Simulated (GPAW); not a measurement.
# C on a Si site in YSi2: the C K absorption edge, part 3 of 3

What would an atomic-resolution core-loss or X-ray measurement see at and around this defect? System: C on a Si site in YSi2.

GPAW 26.7.0; X-ray absorption from dipole matrix elements to empty bands, plane-wave PAW PBE.

So far. Step 5 (Spectrum with XCH, C atom 7): Main maxima below 24 eV (height): 1.7 eV (2.42), 3.5 eV (1.46), 10.4 eV (1.02), 14.7 eV (0.86) and 20.0 eV (0.90). A K edge sees empty p states on the absorber. Step 5 (Spectrum with XCH, C atom 7): The total-energy difference is 289.81 eV. One term is added: -6.71 eV, since the hole is spin-paired here and a spin-polarised one costs that much less in the free atom (computed apart). The photon energy is then 283.11 eV.

**7. Spectrum with XCH, Si atom 14**

The holes are 6.7 Å apart. The excited electron is kept in the cell, where it fills the lowest empty states and screens the hole. After the field has converged, empty bands are computed with the density fixed and the dipole matrix elements are summed.

The absorber has 1 C at 1.96 Å and 2 Si at 2.37 Å (distorted trigonal planar; 2.0 Å from the defect atom).

File xas.py:

```python
import numpy as np
from ase import Atoms
from ase.parallel import parprint, paropen
from gpaw import GPAW, PW, FermiDirac, Mixer, MixerDif, setup_paths
from gpaw.test import gen
setup_paths.insert(0, '.')
gen('Si', name='fch1s', xcname='PBE', corehole=(1, 0, 1), write_xml=True)
from gpaw.mpi import world
world.barrier()

atoms = Atoms('Y6CSi11',
    cell=[[5.775, -3.3341978, 0],
     [-5.775, -3.3341978, 0],
     [0, 0, -8.28]],
    scaled_positions=[[0.0000267, 0.0057276, 0.0016062],
     [0.6603068, 0.3258974, 0.0017265],
     [0.0001719, 0.0047744, 0.4987894],
     [0.3401212, 0.66574, 0.0018016],
     [0.6602891, 0.3258435, 0.49851],
     [0.3407235, 0.6658016, 0.498532],
     [0.9994842, 0.666964, 0.7499314],
     [0.6679795, 0.9996652, 0.7499681],
     [0.0001617, 0.665798, 0.2500445],
     [0.3329594, 0.3322425, 0.7500458],
     [0.6669435, 0.9992047, 0.2501696],
     [0.3333734, 0.3322461, 0.2500171],
     [0.7053476, 0.6652302, 0.7504897],
     [0.2949233, 0.9595859, 0.7504238],
     [0.666145, 0.6657109, 0.2501914],
     [0.0008659, 0.3737029, 0.7498592],
     [0.3340863, 0.9997397, 0.2500876],
     [0.0000957, 0.3318963, 0.2504415]],
    pbc=True)
atoms.calc = calc = GPAW(legacy_gpaw=True, mode=PW(400, force_complex_dtype=True), xc='PBE', setups={13: 'fch1s'},
    kpts={'size': (3, 3, 2), 'gamma': True}, occupations=FermiDirac(0.1),
    charge=-1, mixer=Mixer(0.1, 5, 50), maxiter=150,
    convergence={'density': 0.0001, 'eigenstates': 1e-6}, txt='scf.txt')
energy = atoms.get_potential_energy() + calc.get_reference_energy()
ef = calc.get_fermi_level()
out = dict(energy=energy, fermi=ef, forces=atoms.get_forces().tolist())
parprint(f'all-electron energy {energy:.4f} eV, Fermi level {ef:.4f} eV')
ev = np.array([[calc.get_eigenvalues(k, s) for k in range(len(calc.get_ibz_k_points()))] for s in range(calc.get_number_of_spins())])
out['homo'], out['lumo'], out['counts'] = ev[ev < ef].max(), ev[ev > ef].min(), sorted(set((ev < ef).sum((0, 2)).tolist()))
out['filled'] = (ev[:, 0] < ef).sum(1).tolist()

from ase.units import Ha
from gpaw.xas import dipole_matrix_elements
nb = int(calc.get_number_of_electrons() / 2) + 180
top, nb = nb, nb + 8 + nb // 12
nscf = calc.fixed_density(kpts={'size': (3, 3, 2), 'gamma': True}, nbands=nb,
    convergence={'bands': top, 'eigenstates': 5e-3}, maxiter=60, txt='nscf.txt')
cell = atoms.cell.array
ops = [cell.T @ U.T @ np.linalg.inv(cell.T) for U in nscf.wfs.kd.symmetry.op_scc]
E = np.arange(-6, 28, 0.1)
fwhm = np.interp(E, [4, 25], [0.9, 3.5])
Y, X, zero, highest = 0, 0, 1e9, 1e9
for spin in range(nscf.get_number_of_spins()):
    wfs = nscf.wfs
    mine = wfs.bd.get_slice()  # this rank's bands
    A = dipole_matrix_elements(wfs.setups[13])
    eps = np.zeros((wfs.kd.nibzkpts, nb))
    d = np.zeros((3, A.shape[1], wfs.kd.nibzkpts, nb), complex)
    for kpt in wfs.kpt_u:
        if kpt.s == spin and 13 in kpt.P_ani:
            eps[kpt.k, mine] = kpt.eps_n * Ha
            d[:, :, kpt.k, mine] = (kpt.weight * wfs.nspins / 2) ** 0.5 * np.inner(A, kpt.P_ani[13])
    world.sum(eps)
    world.sum(d)
    T = np.einsum('amkn,bmkn->abkn', d, d.conj()).real
    T = sum(np.einsum('ai,ijkn,bj->abkn', R, T, R) for R in ops) / len(ops)
    empty = eps > ef
    zero, highest = min(zero, eps[empty].min()), min(highest, eps[:, top - 1].min())
    lines = [(eps, T, empty)] if spin == 0 else lines + [(eps, T, empty)]
for eps, T, empty in lines:
    f = np.einsum('aakn->akn', T).reshape(3, -1)
    x = eps.ravel() - zero
    w = np.interp(x, E, fwhm) / 2.35482
    g = np.exp(-0.5 * ((E[:, None] - x) / w) ** 2) / (w * (2 * np.pi) ** 0.5)
    Y = Y + (f * empty.ravel()) @ g.T
    X = X + (f * ~empty.ravel()) @ g.T
out.update(E=E.round(2).tolist(), xas=Y.tolist(), xes=X.tolist(), zero=zero, valid=highest - zero, nk=len(eps), nb=nb)
for i in range(0, len(E), 10):
    parprint(f'{E[i]:7.2f}', *(f'{v:10.3e}' for v in Y[:, i]))
import json
with paropen('out.json', 'w') as f:
    json.dump(out, f)
```

Command:

```bash
$ OMP_NUM_THREADS=1 mpirun -n 4 gpaw python xas.py
```

Numbers of over 12 decimals in the logs are rounded to 6 here.

What it wrote:

```text
Input parameters:
  charge: -1
  convergence: {density: 0.0001,
                eigenstates: 1e-06}
  kpts: {gamma: True,
         size: (3, 3, 2)}
  maxiter: 150
  mixer: {backend: pulay,
          beta: 0.1,
          method: separate,
          nmaxold: 5,
          weight: 50}
  mode: {ecut: 400.0,
         force_complex_dtype: True,
         name: pw}
  occupations: {fixmagmom: False,
[...]
*p    :     0.471994
*d    :     0.000000
--------------------------------

Diagonalizing with gridspacing h=0.050

state   all-electron     PAW
-------------------------------
3s:      -0.832019    -0.832268
3p:      -0.528006    -0.528057
*d:                   -0.145245
*f:                   -0.019937
-------------------------------
all-electron energy -638578.2420 eV, Fermi level 9.1557 eV
[...]
26.00  4.256e-06  3.228e-06  4.238e-06
  27.00  3.702e-06  3.236e-06  4.197e-06
[key lines of the parts left out:]
Converged after 17 iterations.
Dipole moment: (-4.441149, -2.409700, 2.295527) |e|*Ang
Free energy:   -114.028970
Fermi level: 9.15568
```

Elapsed: 2.5 min, on 4 MPI ranks of Arm Neoverse V1, shared host; peak memory 0.41 GiB.

The Si K spectrum, Si atom 14, excited-electron core hole (neutral cell) (energy from the lowest empty level; intensity scaled to a mean of 1 over the first 20 eV):

| E (eV) | isotropic | ε ∥ x | ε ∥ y | ε ∥ z |
| --- | --- | --- | --- | --- |
| -2.0 | 0.00 | 0.00 | 0.00 | 0.00 |
| -1.5 | 0.00 | 0.00 | 0.00 | 0.00 |
| -1.0 | 0.00 | 0.01 | 0.00 | 0.00 |
| -0.5 | 0.07 | 0.12 | 0.07 | 0.01 |
| 0.0 | 0.40 | 0.66 | 0.37 | 0.18 |
| 0.5 | 0.83 | 1.24 | 0.72 | 0.51 |
| 1.0 | 0.84 | 1.19 | 0.74 | 0.58 |
| 1.5 | 1.03 | 1.39 | 0.84 | 0.85 |
| 2.0 | 1.13 | 1.43 | 0.97 | 1.00 |
| 2.5 | 1.06 | 1.04 | 1.14 | 1.00 |
| 3.0 | 0.90 | 0.86 | 1.03 | 0.82 |
| 3.5 | 1.08 | 1.14 | 0.84 | 1.27 |
| 4.0 | 1.41 | 1.37 | 1.07 | 1.78 |
| 4.5 | 1.28 | 1.20 | 1.08 | 1.57 |
| 5.0 | 1.12 | 0.99 | 1.00 | 1.38 |
| 5.5 | 1.34 | 1.10 | 1.54 | 1.39 |
| 6.0 | 1.49 | 1.12 | 2.03 | 1.32 |
| 6.5 | 1.39 | 1.02 | 1.94 | 1.21 |
| 7.0 | 1.30 | 1.05 | 1.57 | 1.28 |
| 7.5 | 1.36 | 1.18 | 1.52 | 1.38 |
| 8.0 | 1.39 | 1.18 | 1.68 | 1.30 |
| 8.5 | 1.30 | 1.12 | 1.65 | 1.12 |
| 9.0 | 1.25 | 1.20 | 1.52 | 1.02 |
| 9.5 | 1.30 | 1.39 | 1.51 | 1.01 |
| 10.0 | 1.31 | 1.48 | 1.47 | 0.98 |
| 10.5 | 1.17 | 1.32 | 1.33 | 0.87 |
| 11.0 | 0.98 | 1.05 | 1.18 | 0.71 |
| 11.5 | 0.80 | 0.85 | 1.01 | 0.54 |
| 12.0 | 0.68 | 0.72 | 0.88 | 0.44 |
| 12.5 | 0.64 | 0.64 | 0.83 | 0.44 |
| 13.0 | 0.65 | 0.59 | 0.87 | 0.51 |
| 13.5 | 0.70 | 0.56 | 0.95 | 0.59 |
| 14.0 | 0.75 | 0.55 | 1.04 | 0.65 |
| 14.5 | 0.79 | 0.57 | 1.12 | 0.67 |
| 15.0 | 0.82 | 0.64 | 1.14 | 0.67 |
| 15.5 | 0.82 | 0.72 | 1.09 | 0.66 |
| 16.0 | 0.80 | 0.80 | 0.97 | 0.64 |
| 16.5 | 0.77 | 0.86 | 0.85 | 0.62 |
| 17.0 | 0.76 | 0.90 | 0.77 | 0.60 |
| 17.5 | 0.76 | 0.93 | 0.75 | 0.60 |
| 18.0 | 0.78 | 0.93 | 0.77 | 0.62 |
| 18.5 | 0.80 | 0.91 | 0.82 | 0.67 |
| 19.0 | 0.83 | 0.88 | 0.87 | 0.72 |
| 19.5 | 0.85 | 0.86 | 0.91 | 0.79 |
| 20.0 | 0.87 | 0.86 | 0.91 | 0.85 |
| 20.5 | 0.88 | 0.87 | 0.87 | 0.90 |
| 21.0 | 0.88 | 0.90 | 0.81 | 0.94 |
| 21.5 | 0.89 | 0.94 | 0.74 | 0.97 |
| 22.0 | 0.89 | 0.98 | 0.69 | 1.00 |
| 22.5 | 0.89 | 1.01 | 0.65 | 1.02 |
| 23.0 | 0.89 | 1.03 | 0.63 | 1.02 |
| 23.5 | 0.89 | 1.04 | 0.62 | 1.00 |
| 24.0 | 0.87 | 1.02 | 0.62 | 0.96 |
| 24.5 | 0.84 | 0.99 | 0.62 | 0.91 |
| 25.0 | 0.80 | 0.93 | 0.62 | 0.87 |
| 25.5 | 0.77 | 0.87 | 0.62 | 0.83 |

Main maxima below 24 eV (height): 2.1 eV (1.14), 4.1 eV (1.42), 6.0 eV (1.49), 7.9 eV (1.40), 9.8 eV (1.32) and 22.9 eV (0.89). 

The total-energy difference is 1851.39 eV. One term is added: -14.97 eV, since the hole is spin-paired here and a spin-polarised one costs that much less in the free atom (computed apart). The photon energy is then 1836.42 eV. The tabulated edge of the element is 1839 eV. The functional leaves an error of a few eV in such absolute values.

**8. Spectrum with XCH, Si atom 12**

The holes are 6.7 Å apart. The excited electron is kept in the cell, where it fills the lowest empty states and screens the hole. After the field has converged, empty bands are computed with the density fixed and the dipole matrix elements are summed.

The absorber has 3 Si at 2.22 Å (trigonal planar; 5.6 Å from the defect atom).

Edit xas.py of step 7 so:

```diff
@@ -33,3 +33,3 @@
     pbc=True)
-atoms.calc = calc = GPAW(legacy_gpaw=True, mode=PW(400, force_complex_dtype=True), xc='PBE', setups={13: 'fch1s'},
+atoms.calc = calc = GPAW(legacy_gpaw=True, mode=PW(400, force_complex_dtype=True), xc='PBE', setups={11: 'fch1s'},
     kpts={'size': (3, 3, 2), 'gamma': True}, occupations=FermiDirac(0.1),
@@ -59,3 +59,3 @@
     mine = wfs.bd.get_slice()  # this rank's bands
-    A = dipole_matrix_elements(wfs.setups[13])
+    A = dipole_matrix_elements(wfs.setups[11])
     eps = np.zeros((wfs.kd.nibzkpts, nb))
@@ -63,5 +63,5 @@
     for kpt in wfs.kpt_u:
-        if kpt.s == spin and 13 in kpt.P_ani:
+        if kpt.s == spin and 11 in kpt.P_ani:
             eps[kpt.k, mine] = kpt.eps_n * Ha
-            d[:, :, kpt.k, mine] = (kpt.weight * wfs.nspins / 2) ** 0.5 * np.inner(A, kpt.P_ani[13])
+            d[:, :, kpt.k, mine] = (kpt.weight * wfs.nspins / 2) ** 0.5 * np.inner(A, kpt.P_ani[11])
     world.sum(eps)
```

What it wrote:

```text
Input parameters:
  charge: -1
  convergence: {density: 0.0001,
                eigenstates: 1e-06}
  kpts: {gamma: True,
         size: (3, 3, 2)}
  maxiter: 150
  mixer: {backend: pulay,
          beta: 0.1,
          method: separate,
          nmaxold: 5,
          weight: 50}
  mode: {ecut: 400.0,
         force_complex_dtype: True,
         name: pw}
  occupations: {fixmagmom: False,
[...]
*p    :     0.471994
*d    :     0.000000
--------------------------------

Diagonalizing with gridspacing h=0.050

state   all-electron     PAW
-------------------------------
3s:      -0.832019    -0.832268
3p:      -0.528006    -0.528057
*d:                   -0.145245
*f:                   -0.019937
-------------------------------
all-electron energy -638578.4264 eV, Fermi level 9.1770 eV
[...]
26.00  6.438e-06  6.420e-06  4.326e-06
  27.00  5.207e-06  5.190e-06  4.053e-06
[key lines of the parts left out:]
Converged after 18 iterations.
Dipole moment: (-3.526448, -1.838588, 2.348012) |e|*Ang
Free energy:   -114.220723
Fermi level: 9.17703
```

Elapsed: 2.5 min, on 4 MPI ranks; peak memory 0.4 GiB; 10 min of CPU time.

The Si K spectrum, Si atom 12, excited-electron core hole (neutral cell) (energy from the lowest empty level; intensity scaled to a mean of 1 over the first 20 eV):

```csv
E (eV),isotropic,ε ∥ x,ε ∥ z
-2.00,0.00,0.00,0.00
-1.25,0.00,0.00,0.00
-0.50,0.06,0.08,0.01
0.25,0.57,0.67,0.40
1.00,0.65,0.69,0.59
1.75,1.09,1.22,0.82
2.50,1.38,1.74,0.67
3.25,0.78,0.82,0.71
4.00,1.19,0.93,1.72
4.75,1.35,1.04,1.97
5.50,1.62,1.35,2.15
6.25,1.42,1.29,1.66
7.00,1.27,1.31,1.20
7.75,1.24,1.15,1.41
8.50,1.07,0.91,1.39
9.25,0.90,0.83,1.05
10.00,1.12,1.25,0.87
10.75,1.28,1.50,0.84
11.50,1.05,1.29,0.58
12.25,0.88,1.12,0.41
13.00,0.86,1.03,0.51
13.75,0.83,0.88,0.72
14.50,0.81,0.82,0.80
15.25,0.86,0.93,0.74
16.00,0.87,0.97,0.67
16.75,0.78,0.84,0.65
17.50,0.70,0.71,0.68
18.25,0.71,0.70,0.72
19.00,0.75,0.73,0.79
19.75,0.79,0.75,0.87
20.50,0.82,0.77,0.92
21.25,0.88,0.84,0.95
22.00,0.98,0.97,1.00
22.75,1.12,1.15,1.07
23.50,1.25,1.33,1.10
24.25,1.33,1.45,1.07
25.00,1.31,1.47,0.99
```

Main maxima below 24 eV (height): 0.6 eV (0.73), 2.3 eV (1.49), 5.7 eV (1.65), 10.6 eV (1.29) and 15.7 eV (0.88). 

The total-energy difference is 1851.21 eV. With the free-atom term of -14.97 eV for this edge, the photon energy is 1836.24 eV.

**9. The sites side by side**

```
atom                                                                              surroundings  onset shift (eV)  energy of the highest intensity below 16 eV
  14  1 C at 1.96 Å and 2 Si at 2.37 Å (distorted trigonal planar; 2.0 Å from the defect atom)             +0.00                                          6.0
  12                              3 Si at 2.22 Å (trigonal planar; 5.6 Å from the defect atom)             -0.18                                          5.7
```

On one energy scale, from the first site's zero:

```
E (eV)  atom 14  atom 12
  -2.0     0.00     0.00
  -1.0     0.00     0.01
   0.0     0.40     0.52
   1.0     0.84     0.64
   2.0     1.13     1.48
   3.0     0.90     0.79
   4.0     1.41     1.28
   5.0     1.12     1.48
   6.0     1.49     1.46
   7.0     1.30     1.28
   8.0     1.39     1.16
   9.0     1.25     0.90
  10.0     1.31     1.20
  11.0     0.98     1.17
  12.0     0.68     0.89
  13.0     0.65     0.85
  14.0     0.75     0.81
  15.0     0.82     0.86
  16.0     0.80     0.85
  17.0     0.76     0.72
  18.0     0.78     0.70
  19.0     0.83     0.76
  20.0     0.87     0.81
  21.0     0.88     0.87
  22.0     0.89     1.01
  23.0     0.89     1.20
  24.0     0.87     1.32
  25.0     0.80     1.29
```

**10. Outcome**

* absorber and edge: C K, atom 7 of the ground-state input (counted from 1)
* surroundings: 3 Si at 1.96 Å (trigonal planar; the defect atom itself)
* highest intensity below 16 eV: 1.7 eV above the zero, height 2.42
* photon energy of the zero, with the added terms: 283.1 eV (raw 289.8 eV; uncertain by a few eV)

In words: The C K edge of atom 7, with 3 Si at 1.96 Å (trigonal planar; the defect atom itself), has its highest intensity of the first 16 eV at 1.7 eV above the zero, near 285 eV in photon energy (uncertain by a few eV), 2.4 times the mean level of the first 20 eV (Gaussian full width 0.9 eV up to 4 eV, rising linearly to 3.5 eV at 25 eV). The Si K spectra of the 2 sites differ in shape by up to 17 % r.m.s. after the best shift, and their zeros spread over 0.18 eV. At the C K edge of atom 7 polarisation matters most near 3.5 eV, where the curves differ by 2.2 on this scale. In so small a cell the defects form an ordered array, and no site is far from one. The mesh is coarse (0.38 Å⁻¹ between points), so small maxima may be mesh ripples.

[Banner, clock and machine lines of the logs are left out without a mark of their own.]

[Logs are printed without paths, hosts, clocks, repeated set-up lines and the standing remarks that a program may print on its own settings, such as how far it seeks lower states.]

[Hosts, paths, dates, database ids (printed as entryN), source tags and the programs' standing remarks are cut or masked in the printed files.]

[Lists of maxima count a maximum above −3 eV only where it reaches 4 % of the highest in the window and stands out from its surroundings by 2 % of it (1.5 % where it reaches 55 %); shoulders and weaker maxima are passed over, and of the rest the first, up to two pre-edge ones and the few strongest are named.]
